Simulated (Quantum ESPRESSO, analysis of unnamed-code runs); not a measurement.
# Vibrations at H_i in SrAl2S4 (Cccm) from displaced atoms (Quantum ESPRESSO)

Aim: the highest vibrational modes at H_i in SrAl2S4 (Cccm), charge +1, from forces under small displacements. Model: a cell of 56 host atoms with 1 H put in.

Calculated with Quantum ESPRESSO 7.5; Quantum ESPRESSO plane-wave DFT, PBEsol, GBRV 1.5 PBEsol potentials; relaxation and finite-displacement force constants of a defect supercell.

### 1. Starting point

The cell holds 57 atoms: 8 Sr, 16 Al, 32 S and 1 H. Its edges and angles: a = 14.691 Å, b = 11.974 Å, c = 11.935 Å, α = 75.8°, β = 52.2°, γ = 52.0°. It derives from SrAl2S4. Nearest the centre at fractional (0.287, 0.713, 0.715): H57 at 0.01 Å, S26 at 1.31 Å, S30 at 2.00 Å, Sr2 at 2.62 Å, Sr6 at 2.65 Å, Al14 at 2.72 Å, Al10 at 2.77 Å, S54 at 3.26 Å. The cell carries charge +1.

The host's cell was relaxed beforehand at this level; the supercell's shortest repeat is 11.8 Å, and it is sampled at the zone centre.

### 2. Relaxation

Harmonic modes want a structure without forces; the start is slightly displaced and has no symmetry.

pw.in reads:

```
&CONTROL
  calculation = 'relax'
  prefix = 'pwscf'
  outdir = './tmp'
  pseudo_dir = './pseudo'
  tprnfor = .true.
  disk_io = 'low'
  nstep = 90
  forc_conv_thr = 0.00047
  etot_conv_thr = 0.0001
/
&SYSTEM
  ibrav = 0
  A = 14.69146424
  nat = 57
  ntyp = 4
  ecutwfc = 45
  ecutrho = 360
  nbnd = 168
  occupations = 'smearing'
  smearing = 'fd'
  degauss = 0.00073499
  tot_charge = 1
  nosym = .true.
/
&ELECTRONS
  conv_thr = 6d-08
  electron_maxstep = 100
  mixing_beta = 0.5
/
&IONS
  ion_dynamics = 'bfgs'
/
ATOMIC_SPECIES
Sr    87.6200 sr_pbesol_v1.uspp.F.UPF
Al    26.9815 al_pbesol_v1.uspp.F.UPF
S     32.0600 s_pbesol_v1.4.uspp.F.UPF
H      1.0080 h_pbesol_v1.4.uspp.F.UPF
CELL_PARAMETERS alat
   0.0000000000    0.7055888152    0.7086214956
   0.4026566707    0.0000000000    0.7086214956
   0.4026566707    0.7055888152    0.0000000000
ATOMIC_POSITIONS alat
Sr     0.4026579267    0.3530994271    0.8854969745
Sr     0.6030757109    0.7051245959    0.8847643974
Sr     0.2013897420    0.7069571763    0.8852743262
Sr     0.4020231652    1.0588833520    0.8861412515
Sr     0.4027642987    0.3518443988    0.5314362556
Sr     0.6046949113    0.7042163708    0.5309988956
Sr     0.1993871850    0.7042721958    0.5295857084
Sr     0.4024166424    1.0570891586    0.5317430829
Al     0.4033054968    0.1680842249    0.7060518814
Al     0.6039237831    0.5210199696    0.7087371842
Al     0.2002548482    0.5205817026    0.7076224267
Al     0.4023196301    0.8749470753    0.7077970019
Al     0.4021346830    0.5382166966    0.7080256390
Al     0.6033821752    0.8902209252    0.7086866169
Al     0.1995887691    0.8901858805    0.7100088557
Al     0.4005882514    1.2437799794    0.7087433562
Al     0.2001846104    0.5231119165    0.3550890158
Al     0.4009434125    0.8739399779    0.3548995485
Al     0.4019751409    0.8745611488    1.0628643292
Al     0.6041774834    1.2281270374    1.0622423916
Al     0.2020245231    0.1840462885    0.3544406890
Al     0.4019333269    0.5367222661    0.3541104315
Al     0.4040630926    0.5384830065    1.0615809202
Al     0.6036624584    0.8907686303    1.0608979808
S      0.3084980564    0.2925265526    0.7099049092
S      0.5110031707    0.6450862050    0.7082451793
S      0.1073871682    0.6469758153    0.7081844817
S      0.3086608953    0.9985746917    0.7084981889
S      0.4961409606    0.4118254689    0.7086097322
S      0.6972178265    0.7669479578    0.7092882997
S      0.2949894020    0.7664397579    0.7082744885
S      0.4974166101    1.1185462348    0.7092171296
S      0.0923677140    0.2929798433    0.3525870897
S      0.2929359798    0.6451094190    0.3533919208
S      0.2951815508    0.6477121890    1.0620830532
S      0.4957053410    0.9984244154    1.0634356105
S      0.3087908425    0.4127526774    0.3550279632
S      0.5108301149    0.7647019560    0.3542299036
S      0.5103353166    0.7646807102    1.0631975394
S      0.7107516496    1.1195442288    1.0631290372
S      0.5034120204    0.5285881708    0.9457395164
S      0.7026094727    0.8808308508    0.9462310770
S      0.2998192339    0.8828504072    0.9440778509
S      0.5040934692    1.2339171733    0.9466559679
S      0.1007978690    0.1748280938    0.1183470084
S      0.3034644875    0.5291244245    0.1167919575
S      0.3018292787    0.5281959799    0.8268147801
S      0.5027665452    0.8819337535    0.8248831655
S      0.3013532817    0.1750926451    0.4726658432
S      0.5031635148    0.5301778184    0.4713959785
S      0.0999551810    0.5288580654    0.4708103776
S      0.3020006293    0.8816028712    0.4710761537
S      0.3005849769    0.5283678209    0.5932386639
S      0.5026355086    0.8809097882    0.5918942800
S      0.5047576647    0.8805014587    1.2999584641
S      0.7040038474    1.2329824239    1.3009217260
H      0.5749766346    0.7070821077    0.7078533849
K_POINTS gamma
```

The run is started by

```console
OMP_NUM_THREADS=1 mpirun -n 8 pw.x -in pw.in > pw.out
```

The log of the run:

```text
[shortened: banners, details of potentials and solvers, and blank lines are left out]
     gamma-point specific algorithms are used
     one sub-group per band group will be used
     scalapack distributed-memory algorithm (size of sub-group:  2*  2 procs)
     bravais-lattice index     =            0
     lattice parameter (alat)  =      27.7628  a.u.
     unit-cell volume          =    8616.3385 (a.u.)^3
     number of atoms/cell      =           57
     number of atomic types    =            4
     number of electrons       =       320.00
     number of Kohn-Sham states=          168
     kinetic-energy cutoff     =      45.0000  Ry
     charge density cutoff     =     360.0000  Ry
     scf convergence threshold =      6.0E-08
     mixing beta               =       0.5000
     number of iterations used =            8  plain     mixing
     energy convergence thresh.=      1.0E-04
     force convergence thresh. =      4.7E-04
     Exchange-correlation= SLA  PW   PSX  PSC
                           (   1   4  10   8   0   0   0)
     nstep                     =           90
     crystal axes: (cart. coord. in units of alat)
               a(1) = (   0.000000   0.705589   0.708621 )
               a(2) = (   0.402657   0.000000   0.708621 )
               a(3) = (   0.402657   0.705589   0.000000 )
     PseudoPot. # 1 for Sr read from file:
     sr_pbesol_v1.uspp.F.UPF
     Pseudo is Ultrasoft + core correction, Zval = 10.0
[...]
PseudoPot. # 2 for Al read from file:
     al_pbesol_v1.uspp.F.UPF
     Pseudo is Ultrasoft + core correction, Zval =  3.0
[...]
PseudoPot. # 3 for S  read from file:
     s_pbesol_v1.4.uspp.F.UPF
     Pseudo is Ultrasoft + core correction, Zval =  6.0
[...]
PseudoPot. # 4 for H  read from file:
     h_pbesol_v1.4.uspp.F.UPF
     Pseudo is Ultrasoft, Zval =  1.0
     atomic species   valence    mass     pseudopotential
     Sr               10.00    87.62000     Sr( 1.00)
     Al                3.00    26.98150     Al( 1.00)
     S                 6.00    32.06000     S ( 1.00)
     H                 1.00     1.00800     H ( 1.00)
     No symmetry found
     site n.     atom                  positions (alat units)
         1        Sr     tau(   1) = (   0.4026579   0.3530994   0.8854970  )
         2        Sr     tau(   2) = (   0.6030757   0.7051246   0.8847644  )
         3        Sr     tau(   3) = (   0.2013897   0.7069572   0.8852743  )
         4        Sr     tau(   4) = (   0.4020232   1.0588834   0.8861413  )
[...]
number of k points=     1  Fermi-Dirac smearing, width (Ry)=  0.0007
                       cart. coord. in units 2pi/alat
        k(    1) = (   0.0000000   0.0000000   0.0000000), wk =   2.0000000
     Dense  grid:   496958 G-vectors     FFT dimensions: ( 180, 144, 144)
     Smooth grid:   175691 G-vectors     FFT dimensions: ( 120, 100, 100)
     starting charge     320.7151, renormalised to     320.0000
     Self-consistent Calculation
     iteration #  1     ecut=    45.00 Ry     beta= 0.50
     total energy              =   -1442.33877077 Ry
     estimated scf accuracy    <       2.88712120 Ry
     iteration #  2     ecut=    45.00 Ry     beta= 0.50
     total energy              =   -1442.86640236 Ry
     estimated scf accuracy    <       0.21641952 Ry
     iteration #  3     ecut=    45.00 Ry     beta= 0.50
     total energy              =   -1442.90655269 Ry
     estimated scf accuracy    <       0.05730413 Ry
[...]
[... 547 further cycles ...]
[...]
estimated scf accuracy    <       0.00000018 Ry
     iteration #  4     ecut=    45.00 Ry     beta= 0.50
     total energy              =   -1443.01142038 Ry
     estimated scf accuracy    <       0.00000002 Ry
     iteration #  5     ecut=    45.00 Ry     beta= 0.50
     total energy              =   -1443.01142039 Ry
     estimated scf accuracy    <          2.5E-09 Ry
     iteration #  6     ecut=    45.00 Ry     beta= 0.50
     End of self-consistent calculation
          k = 0.0000 0.0000 0.0000 ( 21953 PWs)   bands (ev):
   -29.1251 -28.9912 -28.9873 -28.9550 -28.9416 -28.9151 -28.9064 -28.8935
   -11.2979 -11.2368 -11.2091 -11.1644 -11.1273 -11.1132 -11.0938 -11.0886
   -11.0839 -11.0737 -11.0665 -11.0604 -11.0494 -11.0427 -11.0422 -11.0321
   -11.0235 -11.0123 -11.0098 -11.0019 -10.9949 -10.9934 -10.9899 -10.9761
[...]
the Fermi energy is     6.5204 ev
!    total energy              =   -1443.01142039 Ry
     estimated scf accuracy    <          1.9E-10 Ry
     smearing contrib. (-TS)   =       0.00000000 Ry
     internal energy E=F+TS    =   -1443.01142039 Ry
     The total energy is F=E-TS. E is the sum of the following terms:
     one-electron contribution =    -165.93244704 Ry
     hartree contribution      =     213.37677752 Ry
     xc contribution           =    -482.73635626 Ry
     ewald contribution        =   -1007.71939461 Ry
     convergence has been achieved in   6 iterations
     Forces acting on atoms (cartesian axes, Ry/au):
     atom    1 type  1   force =     0.00009000   -0.00003953    0.00005249
     atom    2 type  1   force =    -0.00011780   -0.00007051    0.00005680
     atom    3 type  1   force =     0.00022598    0.00012955   -0.00007877
     atom    4 type  1   force =    -0.00004452    0.00001190   -0.00011698
[...]
Total force =     0.001844     Total SCF correction =     0.000023
     Energy error            =      6.9E-06 Ry
     Gradient error          =      5.4E-04 Ry/Bohr
     number of scf cycles    =  74
     number of bfgs steps    =  73
     energy             old  =   -1443.0114135308 Ry
     energy             new  =   -1443.0114203905 Ry
     CASE: energy            _new < energy            _old
     new trust radius        =       0.0065339305 bohr
     new conv_thr            =       0.0000000006 Ry
ATOMIC_POSITIONS (alat)
Sr               0.4029706286        0.3505071483        0.8881150155
Sr               0.6126370762        0.7100721456        0.8940615785
Sr               0.2010189378        0.7064800157        0.8858580198
Sr               0.4044300808        1.0599145911        0.8870640451
[...]
Self-consistent Calculation
     iteration #  1     ecut=    45.00 Ry     beta= 0.50
     total energy              =   -1443.01142580 Ry
     estimated scf accuracy    <       0.00000376 Ry
     iteration #  2     ecut=    45.00 Ry     beta= 0.50
     total energy              =   -1443.01142628 Ry
     estimated scf accuracy    <       0.00000073 Ry
     iteration #  3     ecut=    45.00 Ry     beta= 0.50
     total energy              =   -1443.01142641 Ry
     estimated scf accuracy    <       0.00000016 Ry
     iteration #  4     ecut=    45.00 Ry     beta= 0.50
     total energy              =   -1443.01142644 Ry
     estimated scf accuracy    <       0.00000002 Ry
     iteration #  5     ecut=    45.00 Ry     beta= 0.50
     total energy              =   -1443.01142644 Ry
     estimated scf accuracy    <          1.9E-09 Ry
     iteration #  6     ecut=    45.00 Ry     beta= 0.50
     End of self-consistent calculation
          k = 0.0000 0.0000 0.0000 ( 21953 PWs)   bands (ev):
   -29.1250 -28.9908 -28.9861 -28.9553 -28.9415 -28.9145 -28.9067 -28.8947
   -11.2978 -11.2365 -11.2091 -11.1642 -11.1267 -11.1129 -11.0931 -11.0883
   -11.0836 -11.0730 -11.0663 -11.0603 -11.0491 -11.0432 -11.0425 -11.0319
   -11.0234 -11.0126 -11.0094 -11.0017 -10.9953 -10.9939 -10.9905 -10.9769
[...]
the Fermi energy is     6.5203 ev
!    total energy              =   -1443.01142644 Ry
     estimated scf accuracy    <          1.9E-10 Ry
     smearing contrib. (-TS)   =       0.00000000 Ry
     internal energy E=F+TS    =   -1443.01142644 Ry
     The total energy is F=E-TS. E is the sum of the following terms:
     one-electron contribution =    -165.94067549 Ry
     hartree contribution      =     213.38109467 Ry
     xc contribution           =    -482.73674319 Ry
     ewald contribution        =   -1007.71510243 Ry
     convergence has been achieved in   6 iterations
     Forces acting on atoms (cartesian axes, Ry/au):
     atom    1 type  1   force =     0.00007170   -0.00002080    0.00000172
     atom    2 type  1   force =    -0.00011374   -0.00015445   -0.00007543
     atom    3 type  1   force =     0.00015424    0.00006600   -0.00004774
     atom    4 type  1   force =    -0.00004146    0.00001895   -0.00017273
[...]
Total force =     0.001598     Total SCF correction =     0.000023
     Energy error            =      6.1E-06 Ry
     Gradient error          =      4.2E-04 Ry/Bohr
     bfgs converged in  75 scf cycles and  74 bfgs steps
     (criteria: energy <  1.0E-04 Ry, force <  4.7E-04 Ry/Bohr)
     End of BFGS Geometry Optimization
     Final energy             =   -1443.0114264424 Ry
Begin final coordinates
ATOMIC_POSITIONS (alat)
Sr               0.4029706286        0.3505071483        0.8881150155
Sr               0.6126370762        0.7100721456        0.8940615785
Sr               0.2010189378        0.7064800157        0.8858580198
Sr               0.4044300808        1.0599145911        0.8870640451
[...]
End final coordinates
   JOB DONE.
```

The job ended after 37 min (8 MPI ranks of Arm Neoverse V2, shared host; peak memory 3.5 GiB; 4.9 h of CPU time).

Step by step (22 of 75):

| step | energy less that of the first step (eV) |
| --- | --- |
| 0 | 0.0000 |
| 4 | -0.7415 |
| 7 | -0.7763 |
| 11 | -0.7917 |
| 14 | -0.7961 |
| 18 | -0.8004 |
| 21 | -0.8048 |
| 25 | -0.8220 |
| 28 | -0.8500 |
| 32 | -0.9794 |
| 35 | -1.0170 |
| 39 | -1.0913 |
| 42 | -1.1615 |
| 46 | -1.2277 |
| 49 | -1.2500 |
| 53 | -1.2638 |
| 56 | -1.2685 |
| 60 | -1.2715 |
| 63 | -1.2729 |
| 67 | -1.2740 |
| 70 | -1.2745 |
| 74 | -1.2749 |

The atoms that moved most (Å):

| atom | dx | dy | dz | length |
| --- | --- | --- | --- | --- |
| H57 | -1.244 | -0.049 | -0.699 | 1.428 |
| S26 | -0.110 | -0.058 | 0.306 | 0.330 |
| Sr6 | 0.244 | 0.069 | -0.143 | 0.291 |
| Sr2 | 0.140 | 0.073 | 0.137 | 0.209 |
| Al13 | -0.108 | -0.149 | 0.046 | 0.190 |
| S54 | -0.009 | -0.155 | 0.036 | 0.159 |
| Al10 | 0.081 | -0.094 | -0.027 | 0.127 |
| S47 | -0.064 | -0.067 | 0.011 | 0.094 |

From the first step to the last the energy fell by 1.275 eV, and the largest move was 1.43 Å (H57).

### 3. Displaced atoms

Forces at +u and −u give one row of force constants by a central difference; the threshold is tighter, since small differences of forces are read.

4 atoms, the light atom and those nearest to it (Sr6, S26, S54 and H57) are moved by ±0.015 Å along x, y and z, one at a time: 24 runs. The first:

pw.in reads:

```
&CONTROL
  calculation = 'scf'
  prefix = 'pwscf'
  outdir = './tmp'
  pseudo_dir = './pseudo'
  tprnfor = .true.
  disk_io = 'low'
/
&SYSTEM
  ibrav = 0
  A = 14.69146424
  nat = 57
  ntyp = 4
  ecutwfc = 45
  ecutrho = 360
  nbnd = 168
  occupations = 'smearing'
  smearing = 'fd'
  degauss = 0.00073499
  tot_charge = 1
  nosym = .true.
/
&ELECTRONS
  conv_thr = 1d-09
  electron_maxstep = 100
  mixing_beta = 0.5
  startingpot = 'file'
  startingwfc = 'file'
/
ATOMIC_SPECIES
Sr    87.6200 sr_pbesol_v1.uspp.F.UPF
Al    26.9815 al_pbesol_v1.uspp.F.UPF
S     32.0600 s_pbesol_v1.4.uspp.F.UPF
H      1.0080 h_pbesol_v1.4.uspp.F.UPF
CELL_PARAMETERS alat
   0.0000000000    0.7055888152    0.7086214956
   0.4026566707    0.0000000000    0.7086214956
   0.4026566707    0.7055888152    0.0000000000
ATOMIC_POSITIONS alat
Sr     0.4029706286    0.3505071483    0.8881150156
Sr     0.6126370762    0.7100721456    0.8940615786
[... 3 atom lines left out ...]
Sr     0.6223161033    0.7089331795    0.5212342728
[... 7 atom lines left out ...]
Al     0.6037809697    0.8884362645    0.7094948162
[... 11 atom lines left out ...]
S      0.5035083016    0.6411575291    0.7290593519
[... 3 atom lines left out ...]
S      0.6969335763    0.7632389996    0.7092839775
[... 26 atom lines left out ...]
H      0.4903328954    0.7037407576    0.6602507627
K_POINTS gamma
```

The log of the run:

```text
[shortened: banners, details of potentials and solvers, and blank lines are left out]
[banner, memory and clock lines left out]
     gamma-point specific algorithms are used
     one sub-group per band group will be used
     bravais-lattice index     =            0
     lattice parameter (alat)  =      27.7628  a.u.
     unit-cell volume          =    8616.3385 (a.u.)^3
     number of atoms/cell      =           57
     number of atomic types    =            4
     number of electrons       =       320.00
     number of Kohn-Sham states=          168
     kinetic-energy cutoff     =      45.0000  Ry
     charge density cutoff     =     360.0000  Ry
     scf convergence threshold =      1.0E-09
     mixing beta               =       0.5000
     number of iterations used =            8  plain     mixing
     Exchange-correlation= SLA  PW   PSX  PSC
                           (   1   4  10   8   0   0   0)
     crystal axes: (cart. coord. in units of alat)
[...]
The initial density is read from file :
     ./tmp/pwscf.save/charge-density
     Self-consistent Calculation
     iteration #  1     ecut=    45.00 Ry     beta= 0.50
     total energy              =   -1443.00547681 Ry
     estimated scf accuracy    <       0.02543806 Ry
     iteration #  2     ecut=    45.00 Ry     beta= 0.50
[...]
total energy              =   -1443.01140227 Ry
     estimated scf accuracy    <          1.3E-09 Ry
     iteration # 13     ecut=    45.00 Ry     beta= 0.50
[...]
k = 0.0000 0.0000 0.0000 ( 21953 PWs)   bands (ev):
   -29.1232 -28.9911 -28.9859 -28.9552 -28.9414 -28.9144 -28.9070 -28.8945
[...]
the Fermi energy is     6.5200 ev
!    total energy              =   -1443.01140227 Ry
     estimated scf accuracy    <          1.1E-10 Ry
[...]
convergence has been achieved in  13 iterations
     Forces acting on atoms (cartesian axes, Ry/au):
     atom    1 type  1   force =     0.00008568   -0.00002578    0.00000637
[...]
Total force =     0.002669     Total SCF correction =     0.000034
```

Elapsed: 45 s, on 8 MPI ranks; peak memory 3.6 GiB.

Force on H57 when it is itself moved (eV/Å):

| move | Fx | Fy | Fz |
| --- | --- | --- | --- |
| −x | 0.0264 | -0.0353 | 0.0302 |
| +x | -0.0254 | 0.0174 | -0.0224 |
| −y | -0.0271 | 0.1202 | -0.1375 |
| +y | 0.0256 | -0.1315 | 0.1336 |
| −z | 0.0251 | -0.1383 | 0.1768 |
| +z | -0.0275 | 0.1329 | -0.1779 |

The 24 runs took 15 min together.

### 4. The modes

The force constants among the moved atoms are symmetrised, corrected on the diagonal by the sum over all atoms, weighted by the masses and diagonalised.

Frequencies (cm⁻¹): 87, 115, 125, 146, 152, 212, 275, 288, 328, 476, 640, 2340.

The highest, neighbours within 1.3 cm⁻¹ together:

| mode (cm⁻¹) | modes | mostly on | share |
| --- | --- | --- | --- |
| 2340 | 1 | H57 | 0.97 |
| 640 | 1 | H57 | 0.97 |
| 476 | 1 | H57 | 0.96 |
| 328 | 1 | S54 | 1.00 |
| 288 | 1 | S26 | 0.97 |
| 275 | 1 | S54 | 1.00 |
| 212 | 1 | S26 | 0.95 |
| 152 | 1 | S26 | 0.88 |

With one mass changed (modes that lie mostly on that atom and can be followed):

| atom | new mass (u) | mode (cm⁻¹) | with the new mass (cm⁻¹) | old over new |
| --- | --- | --- | --- | --- |
| H57 | 2.014 | 2340 | 1682 | 1.391 |
| H57 | 2.014 | 640 | 460 | 1.393 |
| H57 | 2.014 | 476 | 349 | 1.365 |

### 5. Summary of results

| Quantity | Value |
| --- | --- |
| atoms displaced | 4 |
| highest modes | 2340, 640, 476, 328 cm⁻¹ |
| highest mode lies on | H57, share 0.97 |

In words: The highest mode lies at 2340 cm⁻¹, with a share of 0.97 on H57. In the relaxed cell the nearest neighbours of H57 are S26 at 1.38 Å, S54 at 2.64 Å and Sr6 at 2.81 Å. A mass of 2.01 u on H57 moves the 2340 cm⁻¹ mode to 1682 cm⁻¹, a ratio of 1.391 against 1.414 for the atom alone on a fixed wall. The host's spectrum isn't part of this session; modes inside it are discrete here only because the other atoms are held. The runs told in this session's steps took 52 min of wall time together, on 8 MPI ranks. Limits: harmonic modes at zero temperature, one cell at the zone centre, and PBEsol's own bond lengths, which move frequencies by a few per cent; hydrogen in a bridge or a short hydrogen bond is strongly anharmonic, and modes on the outer displaced atoms depend on the cut.

[Logs are printed without paths, hosts, clocks, repeated set-up lines and the standing remarks that a program may print on its own settings, such as how far it seeks lower states.]

[Hosts, paths, dates, database ids (printed as entryN), source tags and the programs' standing remarks are cut or masked in the printed files.]
